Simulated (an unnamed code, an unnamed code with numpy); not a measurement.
# Strain and the band edges of MoS2, part 2 of 2

Aim: how do the band edges of MoS2 move and split under small strains? The cell was relaxed beforehand at this level; its volume lies 1.1 % over that of the starting entry.

unnamed code; DFT PBEsol, scalar-relativistic, plane waves, PAW; PAW set soft_1.

So far, gap on the ground-state mesh (eV): step 2 (tighter thresholds) 1.10; step 5 (strained cell: uniform, -0.5 %) 0.990.

### 9. Strained cell: along z, -0.5 %

The opposite sign, so that central differences cancel the even orders.

input.yaml

```yaml
crystal:
  lattice:
    - [1.5715978785, 0.9073624582, 6.2507586358]
    - [-1.5715978785, 0.9073624582, 6.2507586358]
    - [0.0, -1.8147249164, 6.2507586358]
  atoms:
    - { symbol: Mo, position: [0.0001013984, 0.0001013984, 0.0001013984] }
    - { symbol: S, position: [0.2507737241, 0.2507737241, 0.2507737241] }
    - { symbol: S, position: [0.4161248774, 0.4161248774, 0.4161248774] }
kpoints:
  mp_grid: { grid: [6, 6, 6] }
hamiltonian:
  xc: pbesol
  pseudopotentials: { kind: paw, paw: { folder: soft_1 }, xc_functional: pbe }
scf:
  occupations: { method: gaussian, width: 0.01 }
  n_extra_bands: 6
output:
  forces: true
  stress: true
  eigenvalues: true
  eigenstates:
    kpoints:
      - [0.0, -0.180023213, 0.180023213]
      - [-0.180023213, 0.0, 0.180023213]
      - [-0.180023213, 0.180023213, 0.0]
      - [-0.164569975, 0.5, 0.164569975]
      - [-0.164569975, 0.164569975, 0.5]
      - [0.5, -0.164569975, 0.164569975]
      - [0.5, 0.5, 0.5]
  write_potential: true
  volumetric_format: npy
relax:
  adjacent_minimum: "off"
  f_tol: 0.002
  max_steps: 30
```

Started as:

```console
$ dft run input.yaml --threads 8 --pin off --max-ram 16384MiB --backend cpu --events-out ev --progress --plain --runs-dir out
```

Numbers of over 12 decimals in the logs are rounded to 6 here.

The log of the run:

```text
[...]
Crystal: 3 atoms, lattice volume = 53.482 Å³
Basis set: ecut = 420 eV, 1029 PW (Γ), FFT grids on a1−a2, a2, −a2+a3, exchange–correlation on 48×90×48 points (8 copies of the dense FFT grid, shifted against one another)
Bands: 19, of which v1, the nominal top of the filled ones, is band 13 counted from 1 (12 counted from 0)
Symmetry: 6 space group operations
[...]
k-point 31: bands = [... 9 lower, 7.5060, 8.6775, 8.6775, 10.7724, 13.0516, 13.0516, 13.2340, 13.2340, ... 2 higher]
--- Relaxed structure (4 steps of the walk, 4 accepted, 0 SCFs on fresh bases) ---
  F+E_penalty+E_count = -6670.19963106 eV   max|allowed force component| = 1.919e-4 eV/Å
  atoms:
    - { symbol: Mo, position: [0.000100409, 0.000100409, 0.000100409] }
    - { symbol: S, position: [0.250357, 0.250357, 0.250357] }
    - { symbol: S, position: [0.416542, 0.416542, 0.416542] }
[key lines of the parts left out:]
SCF converged after 4 iterations
Free energy (F): -6670.199631 eV
Fermi energy:    11.262534 eV
P = ⅓ Tr σ = 0.0304 GPa (0.304 kbar)
```

It took 2 s on 8 threads of Arm Neoverse V2, shared host; peak memory 0.41 GiB.

From the run's Fermi level; bands 1 to 13 are filled. Levels at the listed points:

| k1 | k2 | k3 | band 11 (eV) | band 12 (eV) | band 13 (eV) | band 14 (eV) | band 15 (eV) | band 16 (eV) |
| --- | --- | --- | --- | --- | --- | --- | --- | --- |
| 0 | -0.18 | 0.18 | -3.164 | -2.059 | -1.921 | 0.4718 | 1.471 | 1.941 |
| -0.18 | 0 | 0.18 | -3.164 | -2.059 | -1.921 | 0.4718 | 1.471 | 1.941 |
| -0.18 | 0.18 | 0 | -3.164 | -2.059 | -1.921 | 0.4718 | 1.471 | 1.941 |
| -0.1646 | 0.5 | 0.1646 | -4.091 | -3.304 | -1.13 | 0.6648 | 1.82 | 2.594 |
| -0.1646 | 0.1646 | 0.5 | -4.091 | -3.304 | -1.13 | 0.6648 | 1.82 | 2.594 |
| 0.5 | -0.1646 | 0.1646 | -4.091 | -3.304 | -1.13 | 0.6648 | 1.82 | 2.594 |
| 0.5 | 0.5 | 0.5 | -2.585 | -2.585 | -0.4902 | 1.789 | 1.789 | 1.971 |

The relaxation ends 0.4 meV an atom lower, with a largest force component of 1.9e-4 eV/Å.

### 10. Deformation potentials

Levels of different cells share no zero. Differences between bands need none; single edges are taken against a deep semicore band.

This step: DFT PBEsol, scalar-relativistic, plane waves, PAW; PAW set soft_1 (unnamed code with numpy post-processing).

Numbers from this step:

```yaml
modulus_for_uniform_scaling_voigt: 67.1 GPa
conduction_volume_potential: 3.519 eV, from the deepest semicore band
valence_volume_potential: 2.298 eV, from the deepest semicore band
longitudinal_constants: 225.9, 225.9, 17.4 GPa, along x, y and z of the run's Cartesian frame, ions relaxed
effective_acoustic_potentials: 3.43, 4.91 eV, electrons and holes, as the scattering model takes them: the volume part, with a shear part where a uniaxial potential or b and d were obtained; below cubic symmetry the r.m.s. over the strain directions that were run, each counted once
bulk_modulus: 16.6 GPa
volume_deformation_potential_of_the_gap: 1.221 eV, dE_gap/dlnV
```

Central differences at +-0.005; hydro per unit volume strain; mean over a degenerate set; potential at the nuclei: smooth potential under a Gaussian of 0.2 Å, mean over atoms; neither reference gives absolute potentials. Deformation, by row:

| strain | band | point | kx (Å⁻¹) | ky (Å⁻¹) | kz (Å⁻¹) | dE/d(strain), from the electrostatic potential at the nuclei (eV) | the same from the deepest semicore band (eV) | lowest branch less the mean (eV) | highest branch less the mean (eV) |
| --- | --- | --- | --- | --- | --- | --- | --- | --- | --- |
| hydro | conduction | (0,0.18,-0.18) | 0.36 | -0.623 | 0 | - | 3.519 | - | - |
| hydro | conduction | (0.16,0.5,-0.16) | 0.671 | -1.147 | -0.167 | - | -3.325 | - | - |
| hydro | valence | T | 0 | 0 | -0.5 | - | 2.298 | - | - |
| xx | conduction | (0,0.18,-0.18) | 0.36 | -0.623 | 0 | - | 4.515 | - | - |
| xx | conduction | (0,0.18,-0.18) | -0.72 | 0 | 0 | - | 5.085 | - | - |
| xx | conduction | (0.16,0.5,-0.16) | 0.671 | -1.147 | -0.167 | - | -5.124 | - | - |
| xx | conduction | (0.16,0.5,-0.16) | -0.658 | 1.154 | -0.167 | - | -5.079 | - | - |
| xx | valence | T | 0 | 0 | -0.5 | - | 5.548 | - | - |
| zz | conduction | (0,0.18,-0.18) | 0.36 | -0.623 | 0 | - | 1.17 | - | - |
| zz | conduction | (0.16,0.5,-0.16) | 0.671 | -1.147 | -0.167 | - | 0.218 | - | - |
| zz | valence | T | 0 | 0 | -0.5 | - | -4.179 | - | - |

One per cent more volume, by uniform scaling, moves the gap of 0.99 eV by +12 meV.

### 11. What came out

| Item | Value |
| --- | --- |
| modulus for uniform scaling (Voigt) | 67.1 GPa |
| conduction volume potential | 3.519 eV, from the deepest semicore band |
| valence volume potential | 2.298 eV, from the deepest semicore band |
| longitudinal constants | 225.9, 225.9, 17.4 GPa, along x, y and z of the run's Cartesian frame, ions relaxed |
| effective acoustic potentials | 3.43, 4.91 eV, electrons and holes, as the scattering model takes them: the volume part, with a shear part where a uniaxial potential or b and d were obtained; below cubic symmetry the r.m.s. over the strain directions that were run, each counted once |
| bulk modulus | 16.6 GPa |
| volume deformation potential of the gap | 1.221 eV, dE_gap/dlnV |

What this shows: The gap changes by 1.22 eV per unit of uniform volume strain; no pressure coefficient is given, since the simple scheme used here fails for monoclinic and triclinic cells, for very soft cells and where levels near the edge can cross. Uniform shrinking of the cell narrows the gap. Differences between bands need no reference. Shifts of a single edge depend on the reference, and the one used here is not absolute. Spin–orbit coupling is left out, which can shift and split bands of the heavier elements. The PAW files were made for PBE, whichever functional acts on the valence electrons. If the crystal is layered, the relaxed spacing and all that follows from it lack the dispersion forces that bind the layers.

[Launcher and loader lines and one remark on files are left out of these logs.]

[Logs are printed without paths, hosts, clocks, repeated set-up lines and the standing remarks that a program may print on its own settings, such as how far it seeks lower states.]

[Hosts, paths, dates, database ids (printed as entryN), source tags and the programs' standing remarks are cut or masked in the printed files.]
